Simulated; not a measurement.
# S_P-In_B in BP (F-43m), charge −1, part 2 of 2

One charge state (−1) of a complex in BP (F-43m), run in a cell of 54 host atoms with 1 P and 1 B taken out and 1 S and 1 In put in.

Plane-wave PAW DFT, r2SCAN; relaxation and single points of a defect supercell at fixed charge in a uniform background.

So far: Set-up; Relaxation, r2SCAN.

**3. Single point**

Level of this step: plane-wave PAW DFT, r2SCAN; single point of a charged defect supercell on the structure relaxed with r2SCAN; PAW set soft_1.

This run also reports how far each state near the gap is spread, and the spin density at the nuclei.

The input, qm1_M2.point/input.yaml:

```yaml
crystal:
  checkpoint: "../qm1_M2.relax.run"
  host: checkpoint
total_charge: -1
basis:
  ecutwfc: 500
  xc_grid: 2
hamiltonian:
  xc: r2scan
  pseudopotentials: { kind: paw, paw: { folder: soft_1 } }
kpoints:
  mp_grid: { grid: [2, 2, 2], shift: [0.5, 0.5, 0.5] }
magnetization:
  spin_polarized: true
  initial_magnetization: 2
  spin_locking: { lock_magnetization: hard }
scf:
  occupations: { method: fixed }
  max_iter: 60
output:
  forces: true
  eigenvalues: true
  charged_corrections:
    epsilon: 9.31
    static_epsilon: 9.42
    defect_position: [0.291667, 0.625, 0.625]
  eigenstates: { localisation: true }
  populations: true
  efg: {}
checkpoint:
  read: "../qm1_M2.relax.run"
  write: "../qm1_M2.point.run"
  compress: false
  write_wavefunctions: false
  write_every: 100000
```

Command:

```
> dft run input.yaml --threads 4 --pin off --max-ram 7536MiB --backend cpu --events-out ev --progress --plain --runs-dir out
```

Numbers of over 12 decimals in the logs are rounded to 6 here.

Output:

```text
[...]
crystal.checkpoint: the structure is that of <dir>, a `relax` run, at its step 7: its result, under r2scan at a charge of -1 e; 54 atoms read, 0 with a starting moment; crystal.structure_sha256 for this input is
In: output.efg is read without spin–orbit coupling, which moves field gradients at and beside such atoms by some per cent and up to a factor of two; PAW files take it under magnetization.noncollinear and magnetization.spin_orbit
[...]
Crystal: 54 atoms, lattice volume = 630.129 Å³
Basis set: ecut = 500 eV, 16049 PW (Γ), exchange–correlation on 144×144×144 points (8 copies of the dense FFT grid, shifted against one another)
Bands: 169, of which v1, the nominal top of the filled ones, is band 114 counted from 1 (113 counted from 0)
Symmetry: 1 space group operations
[...]
k-points: 4 of 8 (time reversal used)
[...]
Stability of the state it starts from, as read at its close in the collinear treatment: not read, because the mixer in use, unlike msr1, does not test its closes by its own steps (another_mixer); its run was given moments
Starting moments: Σ|m| = 2 μB on 54 of 54 sites; this step starts from the density that it was given
[...]
SCF iter   1: F=—  HF=-30334.469288 eV  |F-HF|=—  |Δ(HF+E_count)|=         —  Δρ=4.79e-7 (↑4.79e-7 ↓4.64e-7)  dr2=4.26e-9  dr2_τ=1.62e-11  dr2_m=1.95e-11  M=2.000 μB ∫|m|=2.020 μB  β_m=1.20  ethr=5.95e-12  ⟨swp⟩=3.1  Hψ=3187  notcnv=0
[...]
SCF iter   2: F=-30334.469288 eV  HF=-30334.469288 eV  |F-HF|=9.68e-10  |Δ(HF+E_count)|=  8.44e-10  Δρ=3.63e-7 (↑3.63e-7 ↓3.57e-7)  dr2=2.48e-9  dr2_τ=9.49e-12  dr2_m=2.62e-12  M=2.000 μB ∫|m|=2.020 μB  ethr=1.87e-12  ⟨swp⟩=2.0  Hψ=1983  notcnv=0
SCF 1 converged in 2 iterations: F = -30334.469288 eV  dr2 = 2.48e-9
[...]
this state was not tested for a lower state beside it, because the mixer in use, unlike msr1, does not test its closes by its own steps (another_mixer; see scf.mixing.algorithm and scf.lower_state_search)
SCF converged after 2 iterations
Magnetization: 2.0000 μB (115.0000 up, 113.0000 down)
Absolute magnetization: 2.0205 μB (∫|ρ↑−ρ↓|, with the PAW one-centre terms)
[...]
Per-site moments (μB) at R_I (Å): [(0.010900, 0.808985), (0.00935674, 0.788281), (0.010307, 0.808566), [... 51 left out ...]
Free energy (F): -30334.469288 eV
[...]
Internal energy: -30334.469288 eV  (E = F + TS)
E sigma→0 (E₀):  -30334.469288 eV
Fermi energy:    11.535705 (↑ 11.820406, ↓ 9.762246) eV
[...]
--- Forces (eV/Å), atoms counted from 1 ---
  atom   1  B     -0.00025293    -0.00051559     0.00070099
  atom   2  P     -0.00031967    -0.00035972    -0.00061340
  [... 7 atoms left out ...]
  atom  10  S     -0.00172006     0.00151695    -0.00474864
  [... 1 atom left out ...]
  atom  12  P     -0.00092974    -0.00025529    -0.00259317
  [... 3 atoms left out ...]
  atom  16  P     -0.00196810    -0.00156649    -0.00297274
  atom  17  B      0.00065125    -0.00096663    -0.00224253
  [... 10 atoms left out ...]
  atom  28  P     -0.00105796     0.00020680    -0.00238098
  atom  29  B      0.00018685    -0.00268781     0.00078188
  [... 3 atoms left out ...]
  atom  33  B     -0.00133450    -0.00268985     0.00137449
  [... 1 atom left out ...]
  atom  35  In     0.00781734     0.00493296     0.00912999
  [... 12 atoms left out ...]
  atom  48  P     -0.00091296     0.00116629     0.00038114
  [... 3 atoms left out ...]
  atom  52  P     -0.00096141     0.00069316     0.00066786
  [... 2 atoms left out ...]
  max |Σ_I F_I| component: 4.04e-3 eV/Å
--- PAW observables at the nuclei: V_zz in 10²¹ V/m², potentials from the cell's mean, atoms counted from 1 ---
  [... 18 lines on atoms farther from the defect left out ...]
  atom  10  S  V_zz =    -8.775819   η = 0.0239   by run symmetry: allowed
            electrostatic potential = -1633.836075 V   contact ρ = 19868.633316 e/Å³   contact ρ_s (e/Å³): all electrons +4.044705, valence +3.968312
  [... 2 lines on atoms farther from the defect left out ...]
  atom  12  P  V_zz =    -3.194231   η = 0.2280   by run symmetry: allowed
[...]
atom  16  P  V_zz =    -3.186716   η = 0.2278   by run symmetry: allowed
[...]
atom  17  B  V_zz =    +1.259422   η = 0.2254   by run symmetry: allowed
[...]
atom  28  P  V_zz =    -3.176387   η = 0.2301   by run symmetry: allowed
[...]
atom  29  B  V_zz =    +1.249190   η = 0.2195   by run symmetry: allowed
[...]
atom  33  B  V_zz =    +1.236656   η = 0.2155   by run symmetry: allowed
[...]
atom  35  In V_zz =   +21.054014   η = 0.0391   by run symmetry: allowed
[...]
atom  48  P  V_zz =    +0.693369   η = 0.6398   by run symmetry: allowed
[...]
atom  52  P  V_zz =    +0.682110   η = 0.6424   by run symmetry: allowed
[...]
--- Charged-cell corrections in eV (Makov–Payne, q = -1.000 e, ε = 9.310 of the electrons, 9.420 with the ions) ---
[...]
E_corr1          = +0.260537  (monopole, q²α_M/2εL)
  F Makov-Payne    = n/a  (the rows are of the electrons' constant alone; dft place-levels tells what screens the charge)
[...]
--- Band table (eV; the first three rows and the last of 8) ---
[...]
[... further k-points left out ...]
--- Löwdin populations: 54 sites ---
  site symbol       q [e]    m [muB]
     0      B      3.6588     0.0286
     1      P      4.2776     0.0281
  [... 7 atoms left out ...]
     9      S      5.5039     0.0809
  [... 1 atom left out ...]
    11      P      4.5384     0.0214
  [... 3 atoms left out ...]
    15      P      4.5377     0.0216
    16      B      3.6226     0.1164
  [... 10 atoms left out ...]
    27      P      4.5369     0.0218
    28      B      3.6221     0.1117
  [... 3 atoms left out ...]
    32      B      3.6217     0.1070
  [... 1 atom left out ...]
    34     In     12.7024     0.0595
  [... 12 atoms left out ...]
    47      P      4.3116     0.0211
  [... 3 atoms left out ...]
    51      P      4.3122     0.0213
  [... 2 atoms left out ...]
  spilling = 0.009311 (of n_electrons = 228.000000)
```

It took 57 s on 4 threads of Arm Neoverse V1, shared host; peak memory 3.1 GiB; 3.7 min of CPU time.

States next to the filling edge at the first k-point, on the run's own zero (eigenstates.tsv). The participation number counts the atoms that a state is spread over, of 54; bands count from 0.

```
spin  band  energy (eV)  occupation  participation  largest share on  share
down   107        8.182        1.00           44.7               P18   0.04
down   108        8.701        1.00           48.2               S10   0.05
down   109        8.796        1.00           38.4               P12   0.06
down   110        8.802        1.00           38.4               P28   0.06
down   111        9.756        1.00           21.0               P12   0.13
down   112        9.762        1.00           21.1               P28   0.13
down   113       11.251        0.00           40.9               S10   0.05
down   114       11.457        0.00           52.6               P32   0.02
down   115       11.459        0.00           52.6               P54   0.02
down   116       11.633        0.00           41.2               S10   0.06
down   117       11.736        0.00           48.4               P14   0.03
  up   109        8.758        1.00           38.3               P12   0.07
  up   110        8.759        1.00           38.3               P28   0.06
  up   111        9.716        1.00           21.6               P12   0.13
  up   112        9.717        1.00           21.6               P28   0.12
  up   113       11.061        1.00           31.0               S10   0.07
  up   114       11.352        1.00           52.1               S10   0.03
  up   115       11.383        0.00           52.4               S10   0.03
  up   116       11.502        0.00           45.1               S10   0.05
  up   117       11.647        0.00           47.4               P22   0.03
  up   118       11.661        0.00           47.8                P6   0.03
  up   119       11.912        0.00           42.9                B9   0.04
```

Under r2SCAN at the first k-point of a 2×2×2 shifted mesh, the highest filled state is spin up, spread over 52 of 54 atoms, and the lowest empty one, 0.10 eV below it, is spin down, spread over 41 of 54 atoms.

Löwdin populations of the atoms near the centre, and their excess over far atoms of the same element, which can also hold differences between inequivalent host sites (the log counts sites from 0):

```
atom  distance from the centre (Å)  electrons  excess
In35                          1.00     12.702       -
 S10                          1.33      5.504       -
 B17                          2.55      3.623  -0.033
 B29                          2.55      3.622  -0.033
 B33                          2.55      3.622  -0.034
 P12                          2.78      4.538   0.237
 P16                          2.78      4.538   0.237
 P28                          2.79      4.537   0.236
```

The largest moments in the atoms' spheres: B17 0.04, S10 0.04, B29 0.04, B33 0.04, In35 0.01, B19 0.01 μB.

Isotropic hyperfine couplings from the contact spin densities (Fermi contact term with core polarisation, no dipolar part), the largest:

```
atom  isotope  distance from the centre (Å)  contact spin density (e/Å³)  A (MHz)
In35    115In                          1.00                         5.70    416.4
 S10      33S                          1.33                         4.04    102.9
 P46      31P                          4.05                        0.504     67.6
  P4      31P                          4.06                        0.417     56.0
 P36      31P                          5.63                        0.396     53.2
 P22      31P                          3.36                        0.394     52.9
 P26      31P                          3.36                        0.376     50.5
 P52      31P                          3.35                        0.365     49.0
 P18      31P                          4.64                        0.362     48.6
  P8      31P                          4.06                        0.341     45.7
```

From the caveats of place-levels on the r2SCAN run of this state at a 2×2×2 shifted mesh, each cut to its opening words:

- charge −1 (2 μB): it parts from the run at its places by a charge that spreads by about 2.3 Å along one vector (1.4 Å or more is wide), by its potential at epsilon 9.31, taken [...]
- charge −1 (2 μB): the far atoms show a dipole or second moment of the defect's charge, for which the correction takes or leaves out 0.157 eV: further moments aren't read, and [...]
- charge −1 (2 μB): its moments are held at its close (magnetization.spin_locking), by a field of 0.269 eV a Bohr magneton, and its energy and levels are of the state that this [...]
- charge −1 (2 μB): filled levels lie above empty ones at the fixed electron count
- charge −1 (2 μB): flagged: stability check not made

**4. What came out**

```json
{"charge": "−1", "total moment": "2.00 μB, locked in the input", "energy over the lowest state of this charge, uncorrected": "0.50 eV", "energy gained in the first finished relaxation of this state as set up": "9.70 eV, from the randomly displaced start", "largest displacement from the ideal sites": "0.35 Å", "atoms nearest to the centre": "In 1.00, S 1.33, B 2.55, B 2.55, B 2.55, P 2.78, P 2.78, P 2.79 Å", "highest filled state at the first k-point": "spin up, spread over 52 of 54 atoms", "lowest empty state at the first k-point": "0.10 eV below it, spin down, spread over 41 of 54 atoms"}
```

In words: At charge −1 the cell relaxes by 9.70 eV from its start (a figure that depends in part on that start) in its first finished relaxation; after the last one (r2SCAN) atoms stand up to 0.35 Å from the ideal sites; at the first k-point the highest filled state is spread over 52 of 54 atoms and the lowest empty one lies 0.10 eV below it. place-levels (r2SCAN) holds charge −1 at 0 μB (lowest) and 2 μB (0.51 eV over the lowest), and puts (0/−1) at 1.45 eV (with band filling) above the valence top, with a gap of 1.41 eV. Another run of this charge, with another spin or start, lies 0.50 eV lower under r2SCAN at a 2×2×2 shifted mesh, so this is not the ground state. The energy fell by 9.701 eV from the randomly displaced start; against the sites as typed, S10 ends farthest off, by 0.35 Å, once the mean shift is taken out. Under r2SCAN the spin or a carrier reads as spread out; as far as it is, those hyperfine couplings shrink as the cell grows and aren't those of a centre alone. Limits: r2SCAN makes the gap too small and tends to spread out bound carriers; spin–orbit coupling, which can matter with heavy atoms, is left out.

[Logs are printed without paths, hosts, clocks, repeated set-up lines and the standing remarks that a program may print on its own settings, such as how far it seeks lower states.]

[Hosts, paths, dates, database ids (printed as entryN), source tags and the programs' standing remarks are cut or masked in the printed files.]

[A defect's name tells the site on which it was built; relaxed atoms can leave that site.]

[For some hosts the program warned that the k-mesh of the response run may be too coarse for force constants and the static dielectric constant; such warnings are not shown here.]
